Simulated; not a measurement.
**Charge state 0 of Ag_Mg in MgF2 (P4_2/mnm)**

One charge state (0) of a substitutional impurity in MgF2 (P4_2/mnm), run in a cell of 72 host atoms with 1 Mg taken out and 1 Ag put in.

Method: plane-wave PAW DFT, PBEsol; relaxation and single points of a defect supercell.

### 1. Starting point

The cell holds 72 atoms: 23 Mg, 48 F and 1 Ag. Its edges and angles: a = 9.279 Å, b = 9.279 Å, c = 9.191 Å, α = 90.0°, β = 90.0°, γ = 90.0°. It derives from MgF2 (space group P4_2/mnm). Nearest the centre at fractional (0.500, 0.500, 0.667): Ag68 at 0.00 Å, F15 at 1.99 Å, F71 at 1.99 Å, F28 at 2.00 Å, F54 at 2.00 Å, F34 at 2.00 Å, F48 at 2.00 Å, Mg62 at 3.06 Å.

Known beforehand: the electronic dielectric constant, (2.03, 2.03, 2.06), and the static one, (5.73, 5.73, 4.84), from a response run on this crystal (DFPT, PBEsol) at that run's own cell.

The cell's shortest repeat is 9.2 Å.

Spin is on, and the cell's moment is fixed at 1 μB.

### 2. Geometry, PBEsol

Random displacements of about 0.05 Å break the site symmetry at the start, so that the relaxation can reach a distorted minimum if there is one. Forces are taken at one point at (¼, ¼, ¼). The electron count is odd, so at least one spin is unpaired; this run locks the moment at 1 μB.

Input file q0_M1.relax/input.yaml:

```yaml
crystal:
  lattice:
    - [9.27873723, 0.0, 0.0]
    - [0.0, 9.27873723, 0.0]
    - [0.0, 0.0, 9.19092355]
  atoms:
    - { symbol: Mg, position: [0.25, 0.25, 0.16666667] }
    - { symbol: Mg, position: [0.0, 0.0, 0.0] }
    - { symbol: F, position: [0.34826869, 0.34826869, 0.0] }
    - { symbol: F, position: [0.40173131, 0.09826869, 0.16666667] }
    - { symbol: F, position: [0.15173131, 0.15173131, 0.0] }
    - { symbol: F, position: [0.09826869, 0.40173131, 0.16666667] }
    - { symbol: Mg, position: [0.25, 0.25, 0.5] }
    - { symbol: Mg, position: [0.0, 0.0, 0.33333333] }
    - { symbol: F, position: [0.34826869, 0.34826869, 0.33333333] }
    - { symbol: F, position: [0.40173131, 0.09826869, 0.5] }
    - { symbol: F, position: [0.15173131, 0.15173131, 0.33333333] }
    - { symbol: F, position: [0.09826869, 0.40173131, 0.5] }
    - { symbol: Mg, position: [0.25, 0.25, 0.83333333] }
    - { symbol: Mg, position: [0.0, 0.0, 0.66666667] }
    - { symbol: F, position: [0.34826869, 0.34826869, 0.66666667] }
    - { symbol: F, position: [0.40173131, 0.09826869, 0.83333333] }
    - { symbol: F, position: [0.15173131, 0.15173131, 0.66666667] }
    - { symbol: F, position: [0.09826869, 0.40173131, 0.83333333] }
    - { symbol: Mg, position: [0.25, 0.75, 0.16666667] }
    - { symbol: Mg, position: [0.0, 0.5, 0.0] }
    - { symbol: F, position: [0.34826869, 0.84826869, 0.0] }
    - { symbol: F, position: [0.40173131, 0.59826869, 0.16666667] }
    - { symbol: F, position: [0.15173131, 0.65173131, 0.0] }
    - { symbol: F, position: [0.09826869, 0.90173131, 0.16666667] }
    - { symbol: Mg, position: [0.25, 0.75, 0.5] }
    - { symbol: Mg, position: [0.0, 0.5, 0.33333333] }
    - { symbol: F, position: [0.34826869, 0.84826869, 0.33333333] }
    - { symbol: F, position: [0.40173131, 0.59826869, 0.5] }
    - { symbol: F, position: [0.15173131, 0.65173131, 0.33333333] }
    - { symbol: F, position: [0.09826869, 0.90173131, 0.5] }
    - { symbol: Mg, position: [0.25, 0.75, 0.83333333] }
    - { symbol: Mg, position: [0.0, 0.5, 0.66666667] }
    - { symbol: F, position: [0.34826869, 0.84826869, 0.66666667] }
    - { symbol: F, position: [0.40173131, 0.59826869, 0.83333333] }
    - { symbol: F, position: [0.15173131, 0.65173131, 0.66666667] }
    - { symbol: F, position: [0.09826869, 0.90173131, 0.83333333] }
    - { symbol: Mg, position: [0.75, 0.25, 0.16666667] }
    - { symbol: Mg, position: [0.5, 0.0, 0.0] }
    - { symbol: F, position: [0.84826869, 0.34826869, 0.0] }
    - { symbol: F, position: [0.90173131, 0.09826869, 0.16666667] }
    - { symbol: F, position: [0.65173131, 0.15173131, 0.0] }
    - { symbol: F, position: [0.59826869, 0.40173131, 0.16666667] }
    - { symbol: Mg, position: [0.75, 0.25, 0.5] }
    - { symbol: Mg, position: [0.5, 0.0, 0.33333333] }
    - { symbol: F, position: [0.84826869, 0.34826869, 0.33333333] }
    - { symbol: F, position: [0.90173131, 0.09826869, 0.5] }
    - { symbol: F, position: [0.65173131, 0.15173131, 0.33333333] }
    - { symbol: F, position: [0.59826869, 0.40173131, 0.5] }
    - { symbol: Mg, position: [0.75, 0.25, 0.83333333] }
    - { symbol: Mg, position: [0.5, 0.0, 0.66666667] }
    - { symbol: F, position: [0.84826869, 0.34826869, 0.66666667] }
    - { symbol: F, position: [0.90173131, 0.09826869, 0.83333333] }
    - { symbol: F, position: [0.65173131, 0.15173131, 0.66666667] }
    - { symbol: F, position: [0.59826869, 0.40173131, 0.83333333] }
    - { symbol: Mg, position: [0.75, 0.75, 0.16666667] }
    - { symbol: Mg, position: [0.5, 0.5, 0.0] }
    - { symbol: F, position: [0.84826869, 0.84826869, 0.0] }
    - { symbol: F, position: [0.90173131, 0.59826869, 0.16666667] }
    - { symbol: F, position: [0.65173131, 0.65173131, 0.0] }
    - { symbol: F, position: [0.59826869, 0.90173131, 0.16666667] }
    - { symbol: Mg, position: [0.75, 0.75, 0.5] }
    - { symbol: Mg, position: [0.5, 0.5, 0.33333333] }
    - { symbol: F, position: [0.84826869, 0.84826869, 0.33333333] }
    - { symbol: F, position: [0.90173131, 0.59826869, 0.5] }
    - { symbol: F, position: [0.65173131, 0.65173131, 0.33333333] }
    - { symbol: F, position: [0.59826869, 0.90173131, 0.5] }
    - { symbol: Mg, position: [0.75, 0.75, 0.83333333] }
    - { symbol: Ag, position: [0.5, 0.5, 0.66666667] }
    - { symbol: F, position: [0.84826869, 0.84826869, 0.66666667] }
    - { symbol: F, position: [0.90173131, 0.59826869, 0.83333333] }
    - { symbol: F, position: [0.65173131, 0.65173131, 0.66666667] }
    - { symbol: F, position: [0.59826869, 0.90173131, 0.83333333] }
  host:
    repeats: [2, 2, 3]
    atoms:
      - { symbol: Mg, position: [0.5, 0.5, 0.5] }
      - { symbol: Mg, position: [0.0, 0.0, 0.0] }
      - { symbol: F, position: [0.69653738, 0.69653738, 0.0] }
      - { symbol: F, position: [0.80346262, 0.19653738, 0.5] }
      - { symbol: F, position: [0.30346262, 0.30346262, 0.0] }
      - { symbol: F, position: [0.19653738, 0.80346262, 0.5] }
basis:
  ecutwfc: 420
  xc_grid: 2
hamiltonian:
  xc: pbesol
  pseudopotentials: { kind: paw, paw: { folder: soft_1 }, xc_functional: pbe }
kpoints:
  mp_grid: { grid: [1, 1, 1], shift: [0.25, 0.25, 0.25] }
magnetization:
  spin_polarized: true
  initial_magnetization: 1
  spin_locking: { lock_magnetization: hard }
scf:
  occupations: { method: fixed }
  max_iter: 80
output:
  forces: true
  charged_corrections:
    epsilon: [2.03, 2.03, 2.06]
    static_epsilon: [5.73, 5.73, 4.84]
    defect_position: [0.5, 0.5, 0.666667]
relax:
  f_tol: 0.02
  max_steps: 80
  random_displacement: { amplitude: 0.05, seed: 6844 }
checkpoint:
  write: "../q0_M1.relax.run"
  compress: false
  write_wavefunctions: true
  write_every: 100000
```

Run with:

```sh
dft run input.yaml --threads 4 --pin off --max-ram 15073MiB --backend cpu --events-out ev --progress --plain --runs-dir out
```

Numbers of over 12 decimals in the logs are rounded to 6 here.

The log of the run:

```text
[... repeated set-up lines and file paths are left out, and long positions are rounded to six places ...]
Engine: dft, aarch64-unknown-linux-gnu
Pseudopotentials: kind: paw
Pseudopotential: Mg, paw, valence charge 10, recommended cutoff 420 eV (normal), soft_1/Mg.paw
Pseudopotential: F, paw, valence charge 7, recommended cutoff 420 eV (normal), soft_1/F.paw
Pseudopotential: Ag, paw, valence charge 19, recommended cutoff 420 eV (normal), soft_1/Ag.paw
Functional definition: PBEsol
  exchange = pbesol_x
  correlation = pbesol_c
Crystal: 72 atoms, lattice volume = 791.292 Å³
Basis set: ecut = 420 eV, 15483 PW (Γ), exchange–correlation on 128×128×128 points (8 copies of the dense FFT grid, shifted against one another)
Bands: 365, of which v1, the nominal top of the filled ones, is band 293 counted from 1 (292 counted from 0)
Symmetry: 1 space group operations
k-points: 1
Non-local potential: Mg, projectors of the file, l = 0: 3, l = 1: 2, l = 2: 1
Non-local potential: F, projectors of the file, l = 0: 2, l = 1: 2, l = 2: 1
Non-local potential: Ag, projectors of the file, l = 0: 3, l = 1: 2, l = 2: 2, l = 3: 1
PAW form: soft (Blöchl's): semilocal exchange-correlation on the pseudo side does not see the compensation charge
PAW frozen core: Mg, regenerated for the run's functional, and the local potential with it (the file was generated under x = pbe(κ = 0.804, μ = 0.219515), c = pbe(β = 0.066725))
PAW frozen core: F, regenerated for the run's functional, and the local potential with it (the file was generated under x = pbe(κ = 0.804, μ = 0.219515), c = pbe(β = 0.066725))
PAW frozen core: Ag, regenerated for the run's functional, and the local potential with it (the file was generated under x = pbe(κ = 0.804, μ = 0.219515), c = pbe(β = 0.066725))
PAW one-centre angular grid: Mg, 110 points (default); XC on 64 Gauss nodes
PAW one-centre angular grid: F, 110 points (default); XC on 64 Gauss nodes
PAW one-centre angular grid: Ag, 590 points (default); XC on 64 Gauss nodes
Initial density: superposition of atomic densities (chi_scale 0.1, normalization cell, long waves kept (reshape's long-wave potential 0.34 eV rms))
Starting moments: Σ|m| = 1 μB on 72 of 72 sites
Initial wavefunctions: pseudopotential atomic-orbital guess
Functional: x = pbesol(κ = 0.804, μ = 0.123457), c = pbesol(β = 0.046)
SCF iter   1: F=—  HF=-90060.927050 eV  |F-HF|=—  |Δ(HF+E_count)|=         —  Δρ=6.47e-2 (↑6.18e-2 ↓6.47e-2)  dr2=9.90e1  dr2_m=1.32e-1  M=1.000 μB ∫|m|=1.044 μB  β_m=0.30  ethr=3.10e-3  ⟨swp⟩=5.0  Hψ=2162  notcnv=0  defer=140
preconditioner: auto → Resta (q_TF=auto, 2.594 Å⁻¹)  ε∞=3.1  [insulator: Δε(μ)=0.154 eV  Ē_g=18.272 eV  n_scr=250 (ndim 8)  ℏωp=26.2 eV  f_vac=0.006  ε∞_Penn≈3.1]
spin=Collinear: Resta preconditioning applied to the charge; magnetization (m = ρ↑ − ρ↓) channel mixes plain (no charge-response kernel on spin).
SCF iter   2: F=—  HF=-90038.757353 eV  |F-HF|=—  |Δ(HF+E_count)|=    2.22e1  Δρ=3.57e-2 (↑3.45e-2 ↓3.57e-2)  dr2=2.94e1  dr2_m=4.74e-1  M=1.000 μB ∫|m|=1.106 μB  β_m=0.43  ethr=3.10e-3  ⟨swp⟩=2.5  Hψ=1377  notcnv=0  defer=136
SCF iter   3: F=—  HF=-90031.937148 eV  |F-HF|=—  |Δ(HF+E_count)|=    6.82e0  Δρ=2.12e-2 (↑1.44e-2 ↓2.12e-2)  dr2=7.42e0  dr2_m=4.31e-1  M=1.000 μB ∫|m|=1.091 μB  β_m=0.52  ethr=3.10e-3  ⟨swp⟩=2.0  Hψ=1322  notcnv=0  defer=136
SCF iter   4: F=—  HF=-90031.040944 eV  |F-HF|=—  |Δ(HF+E_count)|=   8.96e-1  Δρ=1.39e-2 (↑6.86e-3 ↓1.39e-2)  dr2=2.25e0  dr2_m=2.21e-1  M=1.000 μB ∫|m|=1.070 μB  β_m=0.51  ethr=1.27e-3  ⟨swp⟩=2.0  Hψ=1216  notcnv=0  defer=139
SCF iter   5: F=—  HF=-90030.560536 eV  |F-HF|=—  |Δ(HF+E_count)|=   4.80e-1  Δρ=8.22e-3 (↑2.70e-3 ↓8.22e-3)  dr2=3.73e-1  dr2_m=1.14e-1  M=1.000 μB ∫|m|=1.068 μB  β_m=0.69  ethr=3.85e-4  ⟨swp⟩=3.0  Hψ=1020  notcnv=0  defer=141
SCF iter   6: F=—  HF=-90030.527119 eV  |F-HF|=—  |Δ(HF+E_count)|=   3.34e-2  Δρ=4.39e-3 (↑1.38e-3 ↓4.39e-3)  dr2=1.34e-1  dr2_m=2.73e-2  M=1.000 μB ∫|m|=1.062 μB  β_m=0.69  ethr=6.38e-5  ⟨swp⟩=2.0  Hψ=1371  notcnv=0  defer=141
SCF iter   7: F=—  HF=-90030.543746 eV  |F-HF|=—  |Δ(HF+E_count)|=   1.66e-2  Δρ=1.22e-2 (↑5.57e-4 ↓1.22e-2)  dr2=5.36e-1  dr2_m=2.60e-1  M=1.000 μB ∫|m|=1.069 μB  β_m=0.43  ethr=2.30e-5  ⟨swp⟩=3.0  Hψ=1161  notcnv=0  defer=141  recentre
SCF iter   8: F=—  HF=-90030.512537 eV  |F-HF|=—  |Δ(HF+E_count)|=   3.12e-2  Δρ=2.69e-3 (↑4.89e-4 ↓2.69e-3)  dr2=3.78e-2  dr2_m=1.27e-2  M=1.000 μB ∫|m|=1.060 μB  β_m=0.55  ethr=2.30e-5  ⟨swp⟩=2.0  Hψ=986  notcnv=0  defer=141
SCF iter   9: F=—  HF=-90030.529902 eV  |F-HF|=—  |Δ(HF+E_count)|=   1.74e-2  Δρ=1.67e-2 (↑1.79e-4 ↓1.67e-2)  dr2=9.43e-1  dr2_m=5.00e-1  M=1.000 μB ∫|m|=1.074 μB  β_m=0.31  ethr=6.45e-6  ⟨swp⟩=3.0  Hψ=1186  notcnv=0  defer=141  recentre
SCF iter  10: F=—  HF=-90030.512870 eV  |F-HF|=—  |Δ(HF+E_count)|=   1.70e-2  Δρ=3.79e-3 (↑1.04e-4 ↓3.79e-3)  dr2=5.11e-2  dr2_m=2.60e-2  M=1.000 μB ∫|m|=1.059 μB  β_m=0.25  ethr=6.45e-6  ⟨swp⟩=2.0  Hψ=984  notcnv=0  defer=141
SCF iter  11: F=—  HF=-90030.517450 eV  |F-HF|=—  |Δ(HF+E_count)|=   4.58e-3  Δρ=8.95e-3 (↑9.50e-5 ↓8.95e-3)  dr2=2.80e-1  dr2_m=1.44e-1  M=1.000 μB ∫|m|=1.068 μB  β_m=0.17  ethr=6.45e-6  ⟨swp⟩=2.0  Hψ=690  notcnv=0  defer=137  recentre
SCF iter  12: F=—  HF=-90030.513519 eV  |F-HF|=—  |Δ(HF+E_count)|=   3.93e-3  Δρ=5.33e-3 (↑7.46e-5 ↓5.33e-3)  dr2=1.00e-1  dr2_m=5.13e-2  M=1.000 μB ∫|m|=1.069 μB  β_m=0.57  ethr=6.45e-6  ⟨swp⟩=1.0  Hψ=594  notcnv=0  defer=136
SCF iter  13: F=—  HF=-90030.512445 eV  |F-HF|=—  |Δ(HF+E_count)|=   1.07e-3  Δρ=4.30e-3 (↑4.59e-5 ↓4.30e-3)  dr2=6.45e-2  dr2_m=3.36e-2  M=1.000 μB ∫|m|=1.059 μB  β_m=0.45  ethr=6.45e-6  ⟨swp⟩=1.0  Hψ=594  notcnv=0  defer=136
SCF iter  14: F=—  HF=-90030.512446 eV  |F-HF|=—  |Δ(HF+E_count)|=   5.12e-7  Δρ=3.72e-3 (↑2.68e-5 ↓3.72e-3)  dr2=4.83e-2  dr2_m=2.51e-2  M=1.000 μB ∫|m|=1.059 μB  β_m=0.72  ethr=6.45e-6  ⟨swp⟩=1.0  Hψ=594  notcnv=0  defer=136
SCF iter  15: F=—  HF=-90030.512425 eV  |F-HF|=—  |Δ(HF+E_count)|=   2.08e-5  Δρ=4.30e-3 (↑1.46e-5 ↓4.30e-3)  dr2=6.49e-2  dr2_m=3.36e-2  M=1.000 μB ∫|m|=1.064 μB  β_m=0.86  ethr=6.45e-6  ⟨swp⟩=1.0  Hψ=594  notcnv=0  defer=136
SCF iter  16: F=—  HF=-90030.512167 eV  |F-HF|=—  |Δ(HF+E_count)|=   2.59e-4  Δρ=1.74e-3 (↑1.66e-5 ↓1.74e-3)  dr2=1.07e-2  dr2_m=5.47e-3  M=1.000 μB ∫|m|=1.058 μB  β_m=0.71  ethr=6.45e-6  ⟨swp⟩=1.0  Hψ=594  notcnv=0  defer=136
SCF iter  17: F=—  HF=-90030.512372 eV  |F-HF|=—  |Δ(HF+E_count)|=   2.05e-4  Δρ=6.52e-3 (↑1.37e-5 ↓6.52e-3)  dr2=1.48e-1  dr2_m=7.71e-2  M=1.000 μB ∫|m|=1.072 μB  β_m=0.51  ethr=1.83e-6  ⟨swp⟩=1.0  Hψ=594  notcnv=0  defer=136  recentre
[...]
SCF 1 converged in 63 iterations: F = -90030.514010 eV  dr2 = 9.95e-8
  greatest PAW one-centre occupation: 1.001 electrons in one spin orbital (limit 2), on the Ag atom at site 67 (counted from 0), in its partial waves of l = 0
relax step   1: F+E_penalty+E_count = -90030.51400964 eV  Δ(F+E_penalty+E_count) = +0.000e0 eV  max|allowed force component| = 2.742e0 eV/Å  Δτ_max = 0.0000 Å  (63 SCF iters, dr2 threshold 1.00e-5 eV, accepted)
[... the SCF cycles and remarks between the steps are left out from here to the last step ...]
relax step   2: F+E_penalty+E_count = -90032.31519127 eV  Δ(F+E_penalty+E_count) = -1.801e0 eV  max|allowed force component| = 9.218e-1 eV/Å  Δτ_max = 0.1347 Å  (7 SCF iters, dr2 threshold 1.00e-4 eV, accepted)
relax step   3: F+E_penalty+E_count = -90032.48355351 eV  Δ(F+E_penalty+E_count) = -1.684e-1 eV  max|allowed force component| = 2.191e0 eV/Å  Δτ_max = 0.2000 Å  (6 SCF iters, dr2 threshold 5.31e-5 eV, accepted)
relax step   4: F+E_penalty+E_count = -90032.90875213 eV  Δ(F+E_penalty+E_count) = -4.252e-1 eV  max|allowed force component| = 4.568e-1 eV/Å  Δτ_max = 0.1219 Å  (6 SCF iters, dr2 threshold 1.00e-4 eV, accepted)
relax step   5: F+E_penalty+E_count = -90032.94173730 eV  Δ(F+E_penalty+E_count) = -3.299e-2 eV  max|allowed force component| = 4.132e-2 eV/Å  Δτ_max = 0.0454 Å  (6 SCF iters, dr2 threshold 1.30e-5 eV, accepted)
relax step   6: F+E_penalty+E_count = -90032.94267846 eV  Δ(F+E_penalty+E_count) = -9.412e-4 eV  max|allowed force component| = 2.617e-2 eV/Å  Δτ_max = 0.0123 Å  (7 SCF iters, accepted)
SCF iter   1: F=—  HF=-90032.941376 eV  |F-HF|=—  |Δ(HF+E_count)|=         —  Δρ=6.77e-4 (↑1.62e-4 ↓6.77e-4)  dr2=2.27e-3  dr2_m=7.55e-4  M=1.000 μB ∫|m|=1.067 μB  β_m=0.30  ethr=7.21e-7  ⟨swp⟩=4.0  Hψ=1401  notcnv=0  defer=141
SCF iter   2: F=—  HF=-90032.941110 eV  |F-HF|=—  |Δ(HF+E_count)|=   2.67e-4  Δρ=1.76e-4 (↑1.35e-4 ↓1.76e-4)  dr2=2.36e-4  dr2_m=3.26e-5  M=1.000 μB ∫|m|=1.067 μB  β_m=0.33  ethr=3.87e-7  ⟨swp⟩=2.0  Hψ=1081  notcnv=0  defer=136
SCF iter   3: F=—  HF=-90032.941095 eV  |F-HF|=—  |Δ(HF+E_count)|=   1.45e-5  Δρ=1.15e-4 (↑7.82e-5 ↓1.15e-4)  dr2=9.66e-5  dr2_m=1.62e-5  M=1.000 μB ∫|m|=1.067 μB  β_m=0.49  ethr=4.03e-8  ⟨swp⟩=2.0  Hψ=1012  notcnv=0  defer=136
SCF iter   4: F=—  HF=-90032.942986 eV  |F-HF|=—  |Δ(HF+E_count)|=   1.89e-3  Δρ=2.86e-5 (↑1.46e-5 ↓2.86e-5)  dr2=4.88e-6  dr2_m=8.99e-7  M=1.000 μB ∫|m|=1.067 μB  β_m=0.68  ethr=1.65e-8  ⟨swp⟩=2.0  Hψ=1155  notcnv=0  defer=136
SCF iter   5: F=—  HF=-90032.942986 eV  |F-HF|=—  |Δ(HF+E_count)|=   4.41e-7  Δρ=5.24e-6 (↑3.05e-6 ↓5.24e-6)  dr2=2.46e-7  dr2_m=3.09e-8  M=1.000 μB ∫|m|=1.067 μB  β_m=0.73  ethr=8.34e-10  ⟨swp⟩=2.0  Hψ=1179  notcnv=0  defer=136
iter 6 did not close the SCF: its close was put off for a magnetic moment that had not settled (scf_convergence_deferred on its scf_iter line)
SCF iter   6: F=-90032.942986 eV  HF=-90032.942986 eV  |F-HF|=3.35e-8  |Δ(HF+E_count)|=   3.34e-8  Δρ=2.19e-6 (↑1.72e-6 ↓2.19e-6)  dr2=6.37e-8  dr2_m=3.57e-9  M=1.000 μB ∫|m|=1.067 μB  β_m=0.68  ethr=1.71e-11  ⟨swp⟩=4.0  Hψ=2153  notcnv=0
SCF iter   7: F=-90032.942986 eV  HF=-90032.942986 eV  |F-HF|=4.95e-10  |Δ(HF+E_count)|=   3.83e-9  Δρ=5.78e-7 (↑3.93e-7 ↓5.78e-7)  dr2=4.50e-9  dr2_m=3.47e-10  M=1.000 μB ∫|m|=1.067 μB  ethr=1.09e-11  ⟨swp⟩=2.0  Hψ=2041  notcnv=0
SCF 7 converged in 7 iterations: F = -90032.942986 eV  dr2 = 4.50e-9
relax step   7: F+E_penalty+E_count = -90032.94298638 eV  Δ(F+E_penalty+E_count) = -3.079e-4 eV  max|allowed force component| = 3.703e-3 eV/Å  Δτ_max = 0.0071 Å  (7 SCF iters, accepted)
NSCF: frozen V_eff on 1 k-points
the band table was solved once a step of the walk had ended and its energy, with any forces and stress, was formed, with the checks that follow a solve (2978 applications of the Hamiltonian). They found nothing against the state; [...]
SCF converged after 7 iterations
Stability checked in part: among states of this total moment the steps that led to this state did not find it unstable. No probe was made; neither looks for a lower state of another moment (fixed_total_moment; see scf.lower_state_search)
Magnetization: 1.0000 μB (293.0000 up, 292.0000 down)
Absolute magnetization: 1.0616 μB (∫|ρ↑−ρ↓|, with the PAW one-centre terms)
Spin contamination: 0.0005 ħ² per cell (⟨S²⟩ above its minimum at these occupations)
Per-site moments (μB) at R_I (Å): [(-2.079731438543858e-6, 0.819865), (2.893779846911202e-7, 0.816768), (-3.537764235697967e-5, 0.820594), [... 69 left out ...]
Free energy (F): -90032.942986 eV
Harris-Foulkes:  -90032.942986 eV  (|F-HF|=4.95e-10)
Internal energy: -90032.942986 eV  (E = F + TS)
E sigma→0 (E₀):  -90032.942986 eV
Fermi energy:    4.175053 (↑ 3.920542, ↓ 4.175053) eV
--- Per-component energies (eV) ---
  E_band       = -9875.028312
  E_kinetic    = 11643.377728
  E_local      = -67412.411466  (includes V_loc(G=0)·N_el)
  E_nonlocal   = 8730.239594
  E_hartree    = 23927.419637
  E_xc         = -4437.105316
  E_vxc        = -5727.782241  (∫ρ·V_xc dr)
  E_paw        = -20070.208143  (= ΣΔE_a)
  E_vpaw       = -4963.320939  (= ΣTr[D̂ρ^β])
  E_aug_tail   = 0.029801  (compensation charges beyond the density's cutoff)
  E_ewald      = -42417.998642
  E_core_change = 3.713821  (= ΣΔE_core)
  E_smearing   = -0.000000  (= −TS)
  E_closure    = 0.000000  (closes the sum)
  Σ components = -90032.942986   (vs F -90032.942986, Δ=0.00e0)
--- Forces (eV/Å), atoms counted from 1 ---
  atom   1  Mg     0.00109259     0.00169533    -0.00042746
  atom   2  Mg     0.00034535     0.00004132    -0.00066561
  [... 12 atoms left out ...]
  atom  15  F      0.00192738     0.00342727     0.00010899
  [... 12 atoms left out ...]
  atom  28  F     -0.00021173    -0.00075206    -0.00168994
  [... 5 atoms left out ...]
  atom  34  F     -0.00032261    -0.00012401     0.00087814
  atom  35  F     -0.00259795    -0.00077655    -0.00013208
  [... 12 atoms left out ...]
  atom  48  F     -0.00012068     0.00060125    -0.00236847
  [... 5 atoms left out ...]
  atom  54  F     -0.00013683     0.00043645     0.00253042
  [... 1 atom left out ...]
  atom  56  Mg    -0.00002752    -0.00016958     0.00140389
  [... 5 atoms left out ...]
  atom  62  Mg     0.00023421    -0.00014834    -0.00105928
  [... 5 atoms left out ...]
  atom  68  Ag     0.00069937     0.00097445    -0.00025024
  [... 2 atoms left out ...]
  atom  71  F     -0.00261149    -0.00370299     0.00056715
  [... 1 atom left out ...]
  max |Σ_I F_I| component: 1.42e-5 eV/Å
--- Band table (eV) ---
  k-point 0 ↑: bands = ["-86.4392", "-68.1062", "-68.1061", "-68.1053", [... 357 left out ...] "18.0557", "18.1069", "18.1786", "18.2049"]
  k-point 0 ↓: bands = ["-85.9056", "-68.1059", "-68.1058", "-68.1050", [... 357 left out ...] "18.0600", "18.1105", "18.1827", "18.2070"]
--- Relaxed structure (7 steps of the walk, 7 accepted, 0 SCFs on fresh bases) ---
  F+E_penalty+E_count = -90032.94298638 eV   max|allowed force component| = 3.703e-3 eV/Å
  atoms:
    - { symbol: Mg, position: [0.250048, 0.250684, 0.166834] }
    - { symbol: Mg, position: [-0.000170, 0.000383, 0.001223] }
    [... 12 atoms left out ...]
    - { symbol: F, position: [0.343160, 0.343747, 0.666834] }
    [... 12 atoms left out ...]
    - { symbol: F, position: [0.394527, 0.605734, 0.478037] }
    [... 5 atoms left out ...]
    - { symbol: F, position: [0.393462, 0.606771, 0.857786] }
    - { symbol: F, position: [0.152498, 0.652068, 0.666935] }
    [... 12 atoms left out ...]
    - { symbol: F, position: [0.606112, 0.394088, 0.475903] }
    [... 5 atoms left out ...]
    - { symbol: F, position: [0.605079, 0.395163, 0.855599] }
    [... 1 atom left out ...]
    - { symbol: Mg, position: [0.499501, 0.500717, 0.005187] }
    [... 5 atoms left out ...]
    - { symbol: Mg, position: [0.500079, 0.500147, 0.328474] }
    [... 5 atoms left out ...]
    - { symbol: Ag, position: [0.499774, 0.500435, 0.666830] }
    [... 2 atoms left out ...]
    - { symbol: F, position: [0.656414, 0.657119, 0.666802] }
    [... 1 atom left out ...]
```

The job ended after 5.3 min (4 threads of Arm Neoverse V1, shared host; peak memory 3.2 GiB).

(Part 1 of 2 ends here.)

[Logs are printed without paths, hosts, clocks, repeated set-up lines and the standing remarks that a program may print on its own settings, such as how far it seeks lower states.]

[Hosts, paths, dates, database ids (printed as entryN), source tags and the programs' standing remarks are cut or masked in the printed files.]

[A defect's name tells the site on which it was built; relaxed atoms can leave that site.]

[For some hosts the program warned that the k-mesh of the response run may be too coarse for force constants and the static dielectric constant; such warnings are not shown here.]
